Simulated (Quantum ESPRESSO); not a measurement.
# EuCd2As2: parallel and opposed starts

Does EuCd2As2 prefer parallel or opposed moments, or none?

Program: Quantum ESPRESSO 7.5. Level of theory: PBE with U = 6 eV on Eu f (atomic projectors); plane waves with SSSP 1.3 efficiency PBE potentials, no spin-orbit coupling. Results are calculated unless marked as measured.

## Step 1: Set-up

It takes space group P-3m1 (No. 164, trigonal). Conventional cell: a = 4.470 Å, b = 4.470 Å, c = 7.278 Å, α = 90.00°, β = 90.00°, γ = 120.00°. Nearest to Eu lie 6 As at 3.13 Å. Nearest to Cd lie 4 As at 2.73 to 2.84 Å. Nearest to As lie 4 Cd at 2.73 to 2.84 Å and 3 Eu at 3.13 Å. Farther neighbours are not listed.

The cell comes from Materials Project 2023-11-01, a database of computed structures, and need not be the stable phase.

## Step 2: Run 1 (ferro +)

The signs are those of the starting moments on the seeded atoms, the atoms that are given a moment.

Input file pw.in:

```
&CONTROL
  calculation = 'scf'
  prefix = 'pwscf'
  outdir = './tmp'
  pseudo_dir = './pseudo'
  disk_io = 'nowf'
/
&SYSTEM
  ibrav = 0
  celldm(1) = 8
  nat = 5
  ntyp = 3
  ecutwfc = 60
  ecutrho = 480
  nbnd = 39
  occupations = 'smearing'
  smearing = 'fd'
  degauss = 0.00367493
  nspin = 2
  starting_magnetization(1) = 0.4118
  starting_magnetization(2) = 0
  starting_magnetization(3) = 0
/
&ELECTRONS
  conv_thr = 1d-08
  electron_maxstep = 150
  mixing_beta = 0.3
/
ATOMIC_SPECIES
Eu    151.9640 Eu.paw.z_17.atompaw.wentzcovitch.v1.2.upf
Cd    112.4140 Cd.pbe-dn-rrkjus_psl.0.3.1.UPF
As     74.9216 As.pbe-n-rrkjus_psl.0.2.UPF
CELL_PARAMETERS alat
   1.0559718350238    0.0000000000000    0.0000000000000
  -0.5279859175119    0.9144984348187    0.0000000000000
   0.0000000000000    0.0000000000000    1.7190760580896
ATOMIC_POSITIONS crystal
Eu      0.0000000000    0.0000000000    0.0000000000
Cd      0.6666666700    0.3333333300    0.3652425000
Cd      0.3333333300    0.6666666700    0.6347575000
As      0.6666666700    0.3333333300    0.7557379500
As      0.3333333300    0.6666666700    0.2442620500
K_POINTS automatic
8 8 4 0 0 0
HUBBARD {atomic}
U Eu-4f 6.0000
```

Run with:

```sh
> OMP_NUM_THREADS=1 mpirun -n 4 pw.x -nk 4 -in pw.in > pw.out
```

What it wrote:

```text
Program PWSCF v.7.5 starts

     file Eu.paw.z_17.atompaw.wentzcovitch.v1.2.upf: wavefunction(s)  6S 0P 5D 0D 4F 0F renormalized
     file Cd.pbe-dn-rrkjus_psl.0.3.1.UPF: wavefunction(s)  4D renormalized
     Message from routine setup:
     using ibrav=0 with symmetry is DISCOURAGED, use correct ibrav instead

     K-points division:     npool     =       4
     Subspace diagonalization in iterative solution of the eigenvalue problem:

     G-vector sticks info
     --------------------
     sticks:   dense  smooth     PW     G-vecs:    dense   smooth      PW
     Sum        2347    1177    337               150821    53383    8089

     Using Slab Decomposition

     bravais-lattice index     =            0
     lattice parameter (alat)  =       8.0000  a.u.
     unit-cell volume          =     849.9637 (a.u.)^3
     number of atoms/cell      =            5
     number of atomic types    =            3
     number of electrons       =        51.00
     number of Kohn-Sham states=           39
     kinetic-energy cutoff     =      60.0000  Ry
     charge density cutoff     =     480.0000  Ry
     scf convergence threshold =      1.0E-08
     mixing beta               =       0.3000
     number of iterations used =            8  plain     mixing
     Exchange-correlation= PBE
                           (   1   4   3   4   0   0   0)
     Hubbard projectors: atomic
     Hubbard parameters of DFT+U (Dudarev formulation) in eV:
     U(Eu-4f) =  6.0000

     Internal variables: lda_plus_u =T, lda_plus_u_kind = 0

     Internal variables: orbital_resolved =F, hub_pot_fix =F, apply_U = F

     celldm(1)=   8.000000  celldm(2)=   0.000000  celldm(3)=   0.000000
     celldm(4)=   0.000000  celldm(5)=   0.000000  celldm(6)=   0.000000

     crystal axes: (cart. coord. in units of alat)
               a(1) = (   1.055972   0.000000   0.000000 )
               a(2) = (  -0.527986   0.914498   0.000000 )
               a(3) = (   0.000000   0.000000   1.719076 )

     reciprocal axes: (cart. coord. in units 2 pi/alat)
               b(1) = (  0.946995  0.546748 -0.000000 )
               b(2) = (  0.000000  1.093496  0.000000 )
               b(3) = (  0.000000 -0.000000  0.581708 )

     PseudoPot. # 1 for Eu read from file:
     Eu.paw.z_17.atompaw.wentzcovitch.v1.2.upf
     Pseudo is Projector augmented-wave + core cor, Zval = 17.0
     Generated using ATOMPAW code
     Shape of augmentation charge: BESSEL
     Using radial grid of 1109 points,  8 beta functions with:
                l(1) =   0
                l(2) =   0
                l(3) =   1
                l(4) =   1
                l(5) =   2
                l(6) =   2
                l(7) =   3
                l(8) =   3
     Q(r) pseudized with 0 coefficients

     PseudoPot. # 2 for Cd read from file:
     Cd.pbe-dn-rrkjus_psl.0.3.1.UPF
     Pseudo is Ultrasoft + core correction, Zval = 12.0
     Generated using "atomic" code by A. Dal Corso  v.5.0.99 svn rev. 10869
     Using radial grid of 1239 points,  6 beta functions with:
                l(1) =   0
                l(2) =   0
                l(3) =   1
                l(4) =   1
                l(5) =   2
                l(6) =   2
     Q(r) pseudized with 0 coefficients

     PseudoPot. # 3 for As read from file:
     As.pbe-n-rrkjus_psl.0.2.UPF
     Pseudo is Ultrasoft + core correction, Zval =  5.0
     Generated using "atomic" code by A. Dal Corso  v.5.0.99 svn rev. 10869
     Using radial grid of 1209 points,  4 beta functions with:
                l(1) =   0
                l(2) =   0
                l(3) =   1
                l(4) =   1
     Q(r) pseudized with 0 coefficients

     atomic species   valence    mass     pseudopotential
     Eu               17.00   151.96400     Eu( 1.00)
     Cd               12.00   112.41400     Cd( 1.00)
     As                5.00    74.92160     As( 1.00)

     Starting magnetic structure
     atomic species   magnetization
     Eu              0.412
     Cd              0.000
     As              0.000

     12 Sym. Ops., with inversion, found

   Cartesian axes

     site n.     atom                  positions (alat units)
         1        Eu     tau(   1) = (   0.0000000   0.0000000   0.0000000  )
         2        Cd     tau(   2) = (   0.5279859   0.3048328   0.6278796  )
         3        Cd     tau(   3) = (  -0.0000000   0.6096656   1.0911964  )
         4        As     tau(   4) = (   0.5279859   0.3048328   1.2991710  )
         5        As     tau(   5) = (  -0.0000000   0.6096656   0.4199050  )

     number of k points=    35  Fermi-Dirac smearing, width (Ry)=  0.0037
                       cart. coord. in units 2pi/alat
        k(    1) = (   0.0000000   0.0000000   0.0000000), wk =   0.0039062
        k(    2) = (   0.0000000   0.0000000   0.1454270), wk =   0.0078125
        k(    3) = (   0.0000000   0.0000000  -0.2908539), wk =   0.0039062
        k(    4) = (   0.0000000   0.1366869   0.0000000), wk =   0.0234375
        k(    5) = (   0.0000000   0.1366869   0.1454270), wk =   0.0234375
        [... 30 further k-points ...]

     Dense  grid:   150821 G-vectors     FFT dimensions: (  60,  60,  96)

     Smooth grid:    53383 G-vectors     FFT dimensions: (  45,  45,  72)

     Generating pointlists ...
     new r_m :   0.3054 (alat units)  2.4429 (a.u.) for type    1
     new r_m :   0.2657 (alat units)  2.1257 (a.u.) for type    2
     new r_m :   0.2657 (alat units)  2.1257 (a.u.) for type    3

     Initial potential from superposition of free atoms

     starting charge      50.9850, renormalised to      51.0000

     STARTING HUBBARD OCCUPATIONS:

     =================== HUBBARD OCCUPATIONS ===================
     ------------------------ ATOM    1 ------------------------
     Tr[ns(  1)] (up, down, total) =   6.00000  0.00000  6.00000
     Atomic magnetic moment for atom   1 =   6.00000
     [... lines left out ...]
     Number of occupied Hubbard levels =    6.0000

     Atomic wfc used for Hubbard projectors are NOT orthogonalized

     Starting wfcs are   58 randomized atomic wfcs
     Checking if some PAW data can be deallocated...

     Self-consistent Calculation

     iteration #  1     ecut=    60.00 Ry     beta= 0.30
     Davidson diagonalization with overlap
     ethr =  1.00E-02,  avg # of iterations =  2.9

     =================== HUBBARD OCCUPATIONS ===================
     ------------------------ ATOM    1 ------------------------
     Tr[ns(  1)] (up, down, total) =   7.00065  0.02324  7.02390
     Atomic magnetic moment for atom   1 =   6.97741
     [... lines left out ...]
     Number of occupied Hubbard levels =    7.0239

     total energy              =    -923.44792232 Ry
     estimated scf accuracy    <       0.64348748 Ry

     total magnetization       =     7.00 Bohr mag/cell
     absolute magnetization    =     7.55 Bohr mag/cell

     iteration #  2     ecut=    60.00 Ry     beta= 0.30
     Davidson diagonalization with overlap
     ethr =  1.26E-03,  avg # of iterations =  2.2

     total energy              =    -923.58140481 Ry
     estimated scf accuracy    <       0.13557419 Ry

     total magnetization       =     7.00 Bohr mag/cell
     absolute magnetization    =     7.36 Bohr mag/cell

     iteration #  3     ecut=    60.00 Ry     beta= 0.30
     Davidson diagonalization with overlap
     ethr =  2.66E-04,  avg # of iterations =  8.7

     total energy              =    -923.62103062 Ry
     estimated scf accuracy    <       0.03477511 Ry

     total magnetization       =     7.00 Bohr mag/cell
     absolute magnetization    =     7.29 Bohr mag/cell

     [... further iterations left out ...]

     iteration # 10     ecut=    60.00 Ry     beta= 0.30
     Davidson diagonalization with overlap
     ethr =  7.05E-10,  avg # of iterations =  4.5

     total energy              =    -923.63642195 Ry
     estimated scf accuracy    <       0.00000201 Ry

     total magnetization       =     6.99 Bohr mag/cell
     absolute magnetization    =     7.18 Bohr mag/cell

     iteration # 11     ecut=    60.00 Ry     beta= 0.30
     Davidson diagonalization with overlap
     ethr =  7.05E-10,  avg # of iterations =  3.1

     total energy              =    -923.63642253 Ry
     estimated scf accuracy    <       0.00000001 Ry

     total magnetization       =     6.99 Bohr mag/cell
     absolute magnetization    =     7.18 Bohr mag/cell

     iteration # 12     ecut=    60.00 Ry     beta= 0.30
     Davidson diagonalization with overlap
     ethr =  2.04E-11,  avg # of iterations =  4.9

     total energy              =    -923.63642253 Ry
     estimated scf accuracy    <       0.00000006 Ry

     total magnetization       =     6.99 Bohr mag/cell
     absolute magnetization    =     7.18 Bohr mag/cell

     iteration # 13     ecut=    60.00 Ry     beta= 0.30
     Davidson diagonalization with overlap
     ethr =  2.04E-11,  avg # of iterations =  3.9

     Magnetic moment per site  (integrated on atomic sphere of radius R)
     atom   1 (R=0.305)  charge= 14.9323  magn=  6.8946
     atom   2 (R=0.266)  charge= 10.0680  magn= -0.0040
     atom   3 (R=0.266)  charge= 10.0680  magn= -0.0040
     atom   4 (R=0.266)  charge=  3.3667  magn= -0.0280
     atom   5 (R=0.266)  charge=  3.3667  magn= -0.0280

     End of self-consistent calculation

     =================== HUBBARD OCCUPATIONS ===================
     ------------------------ ATOM    1 ------------------------
     Tr[ns(  1)] (up, down, total) =   6.93428  0.01209  6.94637
     Atomic magnetic moment for atom   1 =   6.92219
     [... lines left out ...]
     Number of occupied Hubbard levels =    6.9464

     [... lines left out ...]
     the Fermi energy is     9.2072 ev

!    total energy              =    -923.63642255 Ry
     estimated scf accuracy    <          2.3E-09 Ry
     smearing contrib. (-TS)   =      -0.00007846 Ry
     internal energy E=F+TS    =    -923.63634409 Ry

     The total energy is F=E-TS. E is the sum of the following terms:
     one-electron contribution =    -169.72203381 Ry
     hartree contribution      =     126.94934112 Ry
     xc contribution           =    -125.73295043 Ry
     ewald contribution        =    -298.44800625 Ry
     Hubbard energy            =       0.01700510 Ry
     one-center paw contrib.   =    -456.69969981 Ry

     total magnetization       =     6.99 Bohr mag/cell
     absolute magnetization    =     7.18 Bohr mag/cell

     convergence has been achieved in  13 iterations

=------------------------------------------------------------------------------=
   JOB DONE.
=------------------------------------------------------------------------------=
```

Elapsed: 3.2 min, on 4 MPI ranks of Arm Neoverse V1, shared host; peak memory 2.3 GiB; 13 min of CPU time.

Spin moment in the atom's sphere by atom:

| atom | spin moment in the atom's sphere (μB) |
| --- | --- |
| Eu1 | 6.89 |
| Cd2 | 0.00 |
| Cd3 | 0.00 |
| As4 | -0.03 |
| As5 | -0.03 |

Numbers from this step:

```yaml
smearing_term_ts: 0.001068 eV
magnetization: 6.994 μB
absolute_magnetization: 7.178 μB
final_state: ferromagnetic
```

Spin density in the ac plane at fractional y = 0.333, with atoms of Cd and As within 0.2 Å of it.

Values in units of 1e-2 e/Å³, 22 rows by 14 columns, each cell a mean:
```
 1.3  2.0  2.3  2.0  1.4  0.9  0.5  0.2  0.1  0.0  0.0  0.2  0.5  0.8
 1.0  1.4  1.6  1.4  1.1  0.7  0.3  0.0 -0.3 -0.4 -0.3  0.0  0.3  0.6
 0.7  0.9  0.9  0.9  0.7  0.4  0.1 -0.3 -0.8 -1.0 -0.8 -0.4  0.1  0.4
 0.4  0.5  0.5  0.5  0.4  0.2 -0.1 -0.6 -0.8 -0.8 -0.8 -0.7 -0.2  0.2
 0.2  0.3  0.3  0.3  0.2  0.0 -0.3 -0.5 -0.3 -0.5 -0.4 -0.5 -0.4  0.0
 0.0  0.1  0.1  0.1  0.0 -0.2 -0.4 -0.4 -0.3 -0.6 -0.3 -0.4 -0.4 -0.2
-0.1  0.0  0.0  0.0 -0.1 -0.2 -0.4 -0.4 -0.1 -0.1 -0.1 -0.3 -0.4 -0.2
-0.1  0.0  0.0  0.0 -0.1 -0.2 -0.3 -0.3 -0.2 -0.1 -0.1 -0.3 -0.3 -0.2
-0.1  0.0  0.0  0.0 -0.1 -0.1 -0.2 -0.2 -0.1 -0.1 -0.1 -0.2 -0.2 -0.1
 0.0  0.0  0.0  0.0  0.0 -0.1 -0.1 -0.1  0.0  0.0  0.0 -0.1 -0.1 -0.1
 0.0  0.0  0.0  0.0  0.0  0.0  0.0  0.0  0.0  0.0  0.0  0.0  0.0  0.0
 0.0  0.0  0.0  0.0  0.0  0.0  0.0  0.0  0.0  0.0  0.0  0.0  0.0  0.0
-0.1 -0.1 -0.1 -0.1 -0.1  0.0  0.0  0.0  0.0  0.0  0.0  0.0  0.0  0.0
-0.1 -0.1 -0.1 -0.1 -0.1 -0.1  0.0  0.0 -0.2 -0.3 -0.2  0.0  0.0 -0.1
-0.1 -0.1 -0.1 -0.1 -0.1 -0.1 -0.1  0.0 -0.1  0.1  0.0  0.0 -0.1 -0.1
-0.1  0.0  0.0  0.0 -0.1 -0.1 -0.1 -0.1 -0.1  0.1  0.0 -0.1 -0.1 -0.1
 0.0  0.1  0.2  0.1  0.1  0.0  0.0 -0.1 -0.2 -0.2 -0.2 -0.1  0.0  0.0
 0.2  0.4  0.4  0.4  0.3  0.2  0.1  0.0  0.0  0.0  0.0  0.0  0.1  0.1
 0.5  0.7  0.8  0.7  0.5  0.3  0.2  0.2  0.1  0.1  0.1  0.1  0.2  0.3
 0.8  1.2  1.4  1.2  0.9  0.6  0.4  0.3  0.2  0.2  0.2  0.2  0.4  0.5
 1.2  1.8  2.1  1.8  1.3  0.8  0.5  0.3  0.2  0.2  0.2  0.3  0.5  0.7
 1.4  2.2  2.6  2.3  1.5  0.9  0.6  0.3  0.2  0.2  0.2  0.3  0.5  0.8
```
Columns run along a (4.5 Å), rows up along c (7.3 Å). Atoms in or near the plane, at fractional coordinates: Cd at (0.67, 0.37), As at (0.67, 0.76).

Valence density in the ac plane at fractional y = 0.333, with atoms of Cd and As within 0.2 Å of it. It is the smooth field of the valence electrons, not physical close to the nuclei.

Ten steps, logarithmic in the rise over the least value, from '_' (0 e/Å³) to '@' (19 e/Å³), each cell a mean:
```
____..______________________
______________..........____
____________..::::::::::..__
__________..::::::::::::::..
__________..::::::::::::::..
..______....::::::::::::::..
..______....::::::::::::::..
____..____....::::::::::....
____________....::::::....__
______________..........____
______________..::::::..____
____________..::======--..__
__________..::==**##**==::..
__________..::++%%@@%%++--..
..______....::++##@@##++--..
............::--++++++==::..
..............::::----::....
..........______......______
__......____________________
____..______________________
____....____________________
__......____________________
```
Columns run along a (4.5 Å), rows up along c (7.3 Å). Atoms in or near the plane, at fractional coordinates: Cd at (0.67, 0.37), As at (0.67, 0.76).

(Continued in part 2 of 2.)

[Logs and program files are shortened in this print: banners, set-up blocks, solver, clock and traceback lines can be left out without a mark of their own.]

[Logs are printed without paths, hosts, clocks, repeated set-up lines and the standing remarks that a program may print on its own settings, such as how far it seeks lower states.]

[Hosts, paths, dates, database ids (printed as entryN), source tags and the programs' standing remarks are cut or masked in the printed files.]

[Where a cell is said to come from a database of computed structures, the database is the Materials Project.]
